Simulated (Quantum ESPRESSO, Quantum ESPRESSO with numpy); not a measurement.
# CdSe: band edges against volume, part 3 of 3

How do the gap and the masses of CdSe follow its volume? The cell was relaxed beforehand at this level; its volume lies 2.6 % under that of the starting entry.

Quantum ESPRESSO 7.5; DFT PBEsol, scalar-relativistic, plane waves, GBRV ultrasoft pseudopotentials.

So far, gap (eV): step 4 (band edges, V/V0 = 1) 0.449; step 10 (cell volume -4.0 %) 0.525; step 12 (cell volume +4.0 %) 0.375; step 14 (cell volume -6.0 %) 0.564; step 16 (cell volume +6.0 %) 0.339.

### 18. Band edges, V/V0 = 0.91

bands.in reads:

```
&control
  verbosity = 'high'
   calculation = 'bands'
   prefix = 'x'
   outdir = './tmp'
   pseudo_dir = './pseudo'
/
&system
  nbnd = 17
   ibrav = 0
   nat = 2
   ntyp = 2
   ecutwfc = 40.0
   ecutrho = 240.0
   occupations = 'smearing'
   smearing = 'gaussian'
   degauss = 0.001
/
&electrons
  diago_full_acc = .true.
  diago_thr_init = 1.0d-9
   conv_thr = 1.0d-10
   mixing_beta = 0.7
   electron_maxstep = 100
/
ATOMIC_SPECIES
 Cd    112.4140  Cd.upf
 Se     78.9710  Se.upf
CELL_PARAMETERS angstrom
     0.000000000    2.948744648    2.948744648
     2.948744648    0.000000000    2.948744648
     2.948744648    2.948744648    0.000000000
ATOMIC_POSITIONS crystal
 Cd     0.000000000   0.000000000   0.000000000
 Se     0.250000000   0.250000000   0.250000000
K_POINTS crystal
 106
   0.000000000  0.000000000  0.000000000 1
   0.000000000  0.003754458  0.003754458 1
   0.003754458  0.000000000  0.003754458 1
   0.003754458  0.003754458  0.000000000 1
   0.002654803  0.002654803  0.005309606 1
  -0.002654803  0.002654803  0.000000000 1
   0.002654803  0.005309606  0.002654803 1
  -0.002654803  0.000000000  0.002654803 1
      [... 98 more points cut here ...]
```

Started as:

```sh
$ OMP_NUM_THREADS=1 mpirun -n 4 pw.x -nk 4 -in bands.in > bands.out
```

The program printed:

```text
[banner, memory and clock lines left out]
Program PWSCF v.7.5

     Atomic positions and unit cell read from directory:
     ./tmp/x.save/

     Message from routine setup:
     using ibrav=0 with symmetry is DISCOURAGED, use correct ibrav instead

     G-vector sticks info

     bravais-lattice index     =            0
     lattice parameter (alat)  =       7.8805  a.u.
     unit-cell volume          =     346.0494 (a.u.)^3
     number of atoms/cell      =            2
     number of atomic types    =            2
     number of electrons       =        18.00
[...]
k = 0.0053-0.0000 0.0000 (  1459 PWs)   bands (ev):

    -6.8239  -1.8783  -1.8783  -1.8783  -1.3852  -1.3852   6.4039   6.4075
[...]
18.4792

          k =-0.0000 0.0053 0.0000 (  1459 PWs)   bands (ev):

[...]
18.4792

          k = 0.0000-0.0000 0.0053 (  1459 PWs)   bands (ev):

[...]
18.4792

     [... levels at further points cut ...]
          k = 0.0115-0.0115-0.0115 (  1459 PWs)   bands (ev):

    -6.8228  -1.8779  -1.8779  -1.8775  -1.3852  -1.3852   6.3491   6.4051
     6.4051   7.0848  12.2108  12.2212  12.2212  16.3548  17.7081  17.7081
    18.4585

     XML data file, pseudopotentials, collected wavefunctions
```

It took 9.4 s on 4 MPI ranks of Arm Neoverse V2, shared host; peak memory 0.19 GiB; 37 s of CPU time.

Principal masses from central differences at 0.008 and 0.03 1/Å; none where several bands meet, where no mass tensor could be fitted or where the gap at the point is too small for a parabola; 0.04 and 0.08 1/Å away from Γ, extrapolated to zero step, since the plane-wave count jumps with k. Band extrema:

| band | point | k1 | k2 | k3 | valleys in the zone | degeneracy | E - E_VBM (eV) | direct gap there (eV) | m1 (m_e) | m2 (m_e) | m3 (m_e) | DOS mass of one valley (m_e) | conductivity mass (m_e) | non-parabolicity (1/eV) |
| --- | --- | --- | --- | --- | --- | --- | --- | --- | --- | --- | --- | --- | --- | --- |
| conduction | Γ | 0 | 0 | 0 | 1 | 1 | 0.6227 | 0.6227 | 0.0582 | 0.0582 | 0.0582 | 0.0582 | 0.0582 | 1.6 |
| valence | Γ | 0 | 0 | 0 | 1 | 3 | 0 | 0.6227 | - | - | - | - | - | - |

The gap is 0.623 eV, +174 meV against the first member of the series.

### 19. Cell, V/V0 = 0.88

The cell differs from the one that the last finished run ended in (a 4.170 → 4.124 Å, b 4.170 → 4.124 Å, c 4.170 → 4.124 Å).

scf.in reads:

```
&control
   calculation = 'scf'
   prefix = 'x'
   outdir = './tmp'
   pseudo_dir = './pseudo'
   tprnfor = .true.
   tstress = .true.
/
&system
   ibrav = 0
   nat = 2
   ntyp = 2
   ecutwfc = 40.0
   ecutrho = 240.0
   occupations = 'smearing'
   smearing = 'gaussian'
   degauss = 0.001
/
&electrons
   conv_thr = 1.0d-10
   mixing_beta = 0.7
   electron_maxstep = 100
/
ATOMIC_SPECIES
 Cd    112.4140  Cd.upf
 Se     78.9710  Se.upf
CELL_PARAMETERS angstrom
     0.000000000    2.915978106    2.915978106
     2.915978106    0.000000000    2.915978106
     2.915978106    2.915978106    0.000000000
ATOMIC_POSITIONS crystal
 Cd     0.000000000   0.000000000   0.000000000
 Se     0.250000000   0.250000000   0.250000000
K_POINTS automatic
 8 8 8 0 0 0
```

Started as:

```sh
$ OMP_NUM_THREADS=1 mpirun -n 4 pw.x -nk 4 -in scf.in > scf.out
```

The program printed:

```text
[banner, memory and clock lines left out]
Program PWSCF v.7.5

     Message from routine setup:
     using ibrav=0 with symmetry is DISCOURAGED, use correct ibrav instead

     G-vector sticks info

     bravais-lattice index     =            0
     lattice parameter (alat)  =       7.7929  a.u.
     unit-cell volume          =     334.6412 (a.u.)^3
     number of atoms/cell      =            2
     number of atomic types    =            2
[...]
Computing stress (Cartesian axis) and pressure

     negative rho (up, down):  2.256E-02 0.000E+00
          total   stress  (Ry/bohr**3)                   (kbar)     P=       89.89
   0.00061109   0.00000000  -0.00000000           89.89        0.00       -0.00
   0.00000000   0.00061109  -0.00000000            0.00       89.89       -0.00
  -0.00000000  -0.00000000   0.00061109           -0.00       -0.00       89.89

     XML data file, charge density, pseudopotentials, collected wavefunctions
[key lines of the parts left out:]
!    total energy              =    -157.85835480 Ry
the Fermi energy is     7.1153 ev
convergence has been achieved in  10 iterations
```

Wall time 3.7 s (4 MPI ranks); peak memory 0.19 GiB; 15 s of CPU time.

The pressure is 8.99 GPa.

The run ends at a pressure of 8.99 GPa.

### 20. Band edges, V/V0 = 0.88

bands.in reads:

```
&control
  verbosity = 'high'
   calculation = 'bands'
   prefix = 'x'
   outdir = './tmp'
   pseudo_dir = './pseudo'
/
&system
  nbnd = 17
   ibrav = 0
   nat = 2
   ntyp = 2
   ecutwfc = 40.0
   ecutrho = 240.0
   occupations = 'smearing'
   smearing = 'gaussian'
   degauss = 0.001
/
&electrons
  diago_full_acc = .true.
  diago_thr_init = 1.0d-9
   conv_thr = 1.0d-10
   mixing_beta = 0.7
   electron_maxstep = 100
/
ATOMIC_SPECIES
 Cd    112.4140  Cd.upf
 Se     78.9710  Se.upf
CELL_PARAMETERS angstrom
     0.000000000    2.915978106    2.915978106
     2.915978106    0.000000000    2.915978106
     2.915978106    2.915978106    0.000000000
ATOMIC_POSITIONS crystal
 Cd     0.000000000   0.000000000   0.000000000
 Se     0.250000000   0.250000000   0.250000000
K_POINTS crystal
 106
   0.000000000  0.000000000  0.000000000 1
   0.000000000  0.003712739  0.003712739 1
   0.003712739  0.000000000  0.003712739 1
   0.003712739  0.003712739  0.000000000 1
   0.002625303  0.002625303  0.005250605 1
  -0.002625303  0.002625303  0.000000000 1
   0.002625303  0.005250605  0.002625303 1
  -0.002625303  0.000000000  0.002625303 1
      [... 98 more points cut here ...]
```

Started as:

```sh
$ OMP_NUM_THREADS=1 mpirun -n 4 pw.x -nk 4 -in bands.in > bands.out
```

The program printed:

```text
[banner, memory and clock lines left out]
Program PWSCF v.7.5

     Atomic positions and unit cell read from directory:
     ./tmp/x.save/

     Message from routine setup:
     using ibrav=0 with symmetry is DISCOURAGED, use correct ibrav instead

     G-vector sticks info

     bravais-lattice index     =            0
     lattice parameter (alat)  =       7.7929  a.u.
     unit-cell volume          =     334.6412 (a.u.)^3
     number of atoms/cell      =            2
     number of atomic types    =            2
     number of electrons       =        18.00
[...]
k = 0.0053-0.0000 0.0000 (  1443 PWs)   bands (ev):

    -6.5851  -1.5695  -1.5694  -1.5694  -1.0316  -1.0315   6.8788   6.8821
[...]
18.9980

          k =-0.0000 0.0053 0.0000 (  1443 PWs)   bands (ev):

[...]
18.9980

          k = 0.0000-0.0000 0.0053 (  1443 PWs)   bands (ev):

[...]
18.9980

     [... levels at further points cut ...]
          k = 0.0114-0.0114-0.0114 (  1435 PWs)   bands (ev):

    -6.5839  -1.5691  -1.5691  -1.5687  -1.0315  -1.0315   6.8264   6.8796
     6.8796   7.6159  12.6662  12.6763  12.6763  16.9559  18.2556  18.2556
    18.9780

     XML data file, pseudopotentials, collected wavefunctions
```

The job ended after 9 s (4 MPI ranks; peak memory 0.19 GiB; 36 s of CPU time).

Principal masses from central differences at 0.008 and 0.03 1/Å; none where several bands meet, where no mass tensor could be fitted or where the gap at the point is too small for a parabola; 0.04 and 0.08 1/Å away from Γ, extrapolated to zero step, since the plane-wave count jumps with k. Band extrema:

| band | point | k1 | k2 | k3 | valleys in the zone | degeneracy | E - E_VBM (eV) | direct gap there (eV) | m1 (m_e) | m2 (m_e) | m3 (m_e) | DOS mass of one valley (m_e) | conductivity mass (m_e) | non-parabolicity (1/eV) |
| --- | --- | --- | --- | --- | --- | --- | --- | --- | --- | --- | --- | --- | --- | --- |
| conduction | Γ | 0 | 0 | 0 | 1 | 1 | 0.6822 | 0.6822 | 0.0622 | 0.0622 | 0.0622 | 0.0622 | 0.0622 | 1.5 |
| valence | Γ | 0 | 0 | 0 | 1 | 3 | 0 | 0.6822 | - | - | - | - | - | - |

The gap is 0.682 eV, +234 meV against the first member of the series.

### 21. The series

This step: DFT PBEsol, scalar-relativistic, plane waves, GBRV ultrasoft pseudopotentials (Quantum ESPRESSO with numpy post-processing).

Volume imposed; symmetry fixes shape and sites; hole masses are thermal values and scatter by a few per cent. Series, by row:

| V/V0 | strain of the first free axis | strain of the second free axis | pressure (GPa) | volume (Å³/atom) | gap (eV) | VBM | CBM | electron conductivity mass (m_e) | hole conductivity mass (m_e) |
| --- | --- | --- | --- | --- | --- | --- | --- | --- | --- |
| 0.88 | - | - | 8.99 | 24.79 | 0.6822 | Γ | Γ | 0.0622 | 0.652 |
| 0.91 | - | - | 6.11 | 25.64 | 0.6227 | Γ | Γ | 0.0582 | 0.681 |
| 0.94 | - | - | 3.69 | 26.48 | 0.5637 | Γ | Γ | 0.054 | 0.709 |
| 0.96 | - | - | 2.3 | 27.05 | 0.5248 | Γ | Γ | 0.0512 | 0.728 |
| 0.98 | - | - | 1.05 | 27.61 | 0.4865 | Γ | Γ | 0.0483 | 0.747 |
| 1 | - | - | -0.06 | 28.18 | 0.4486 | Γ | Γ | 0.0455 | 0.767 |
| 1.02 | - | - | -1.05 | 28.74 | 0.4113 | Γ | Γ | 0.0425 | 0.786 |
| 1.04 | - | - | -1.94 | 29.3 | 0.3747 | Γ | Γ | 0.0396 | 0.805 |
| 1.06 | - | - | -2.72 | 29.87 | 0.3387 | Γ | Γ | 0.0366 | 0.824 |

### 22. Outcome

| Property | Result |
| --- | --- |
| V/V0 = 0.88 | gap 0.682 eV, electron conductivity mass 0.0622 mₑ, pressure 9.0 GPa |
| V/V0 = 0.91 | gap 0.623 eV, electron conductivity mass 0.0582 mₑ, pressure 6.1 GPa |
| V/V0 = 0.94 | gap 0.564 eV, electron conductivity mass 0.054 mₑ, pressure 3.7 GPa |
| V/V0 = 0.96 | gap 0.525 eV, electron conductivity mass 0.0512 mₑ, pressure 2.3 GPa |
| V/V0 = 0.98 | gap 0.486 eV, electron conductivity mass 0.0483 mₑ, pressure 1.1 GPa |
| V/V0 = 1 | gap 0.449 eV, electron conductivity mass 0.0455 mₑ, pressure -0.1 GPa |
| V/V0 = 1.02 | gap 0.411 eV, electron conductivity mass 0.0425 mₑ, pressure -1.1 GPa |
| V/V0 = 1.04 | gap 0.375 eV, electron conductivity mass 0.0396 mₑ, pressure -1.9 GPa |
| V/V0 = 1.06 | gap 0.339 eV, electron conductivity mass 0.0366 mₑ, pressure -2.7 GPa |

In words: A parabola through the 5 volumes nearest rest with the conduction minimum at Γ gives dE_g/dlnV = -1.88 eV at V/V0 = 1, and the pressures give a bulk modulus of 53 GPa there, so the gap moves by 36 meV/GPa. The structure type is kept, and no dislocations or phase changes relieve the strain. Masses in the series are curvatures where the edge is a single band and thermal averages where it is degenerate or crowded, so they are not all alike in kind. Semilocal functionals usually give gaps that are too small, and light masses that are too light along with them. Spin–orbit coupling is left out, which can shift and split bands of the heavier elements.

[Launcher and loader lines and one remark on files are left out of these logs.]

[Logs are printed without paths, hosts, clocks, repeated set-up lines and the standing remarks that a program may print on its own settings, such as how far it seeks lower states.]

[Hosts, paths, dates, database ids (printed as entryN), source tags and the programs' standing remarks are cut or masked in the printed files.]
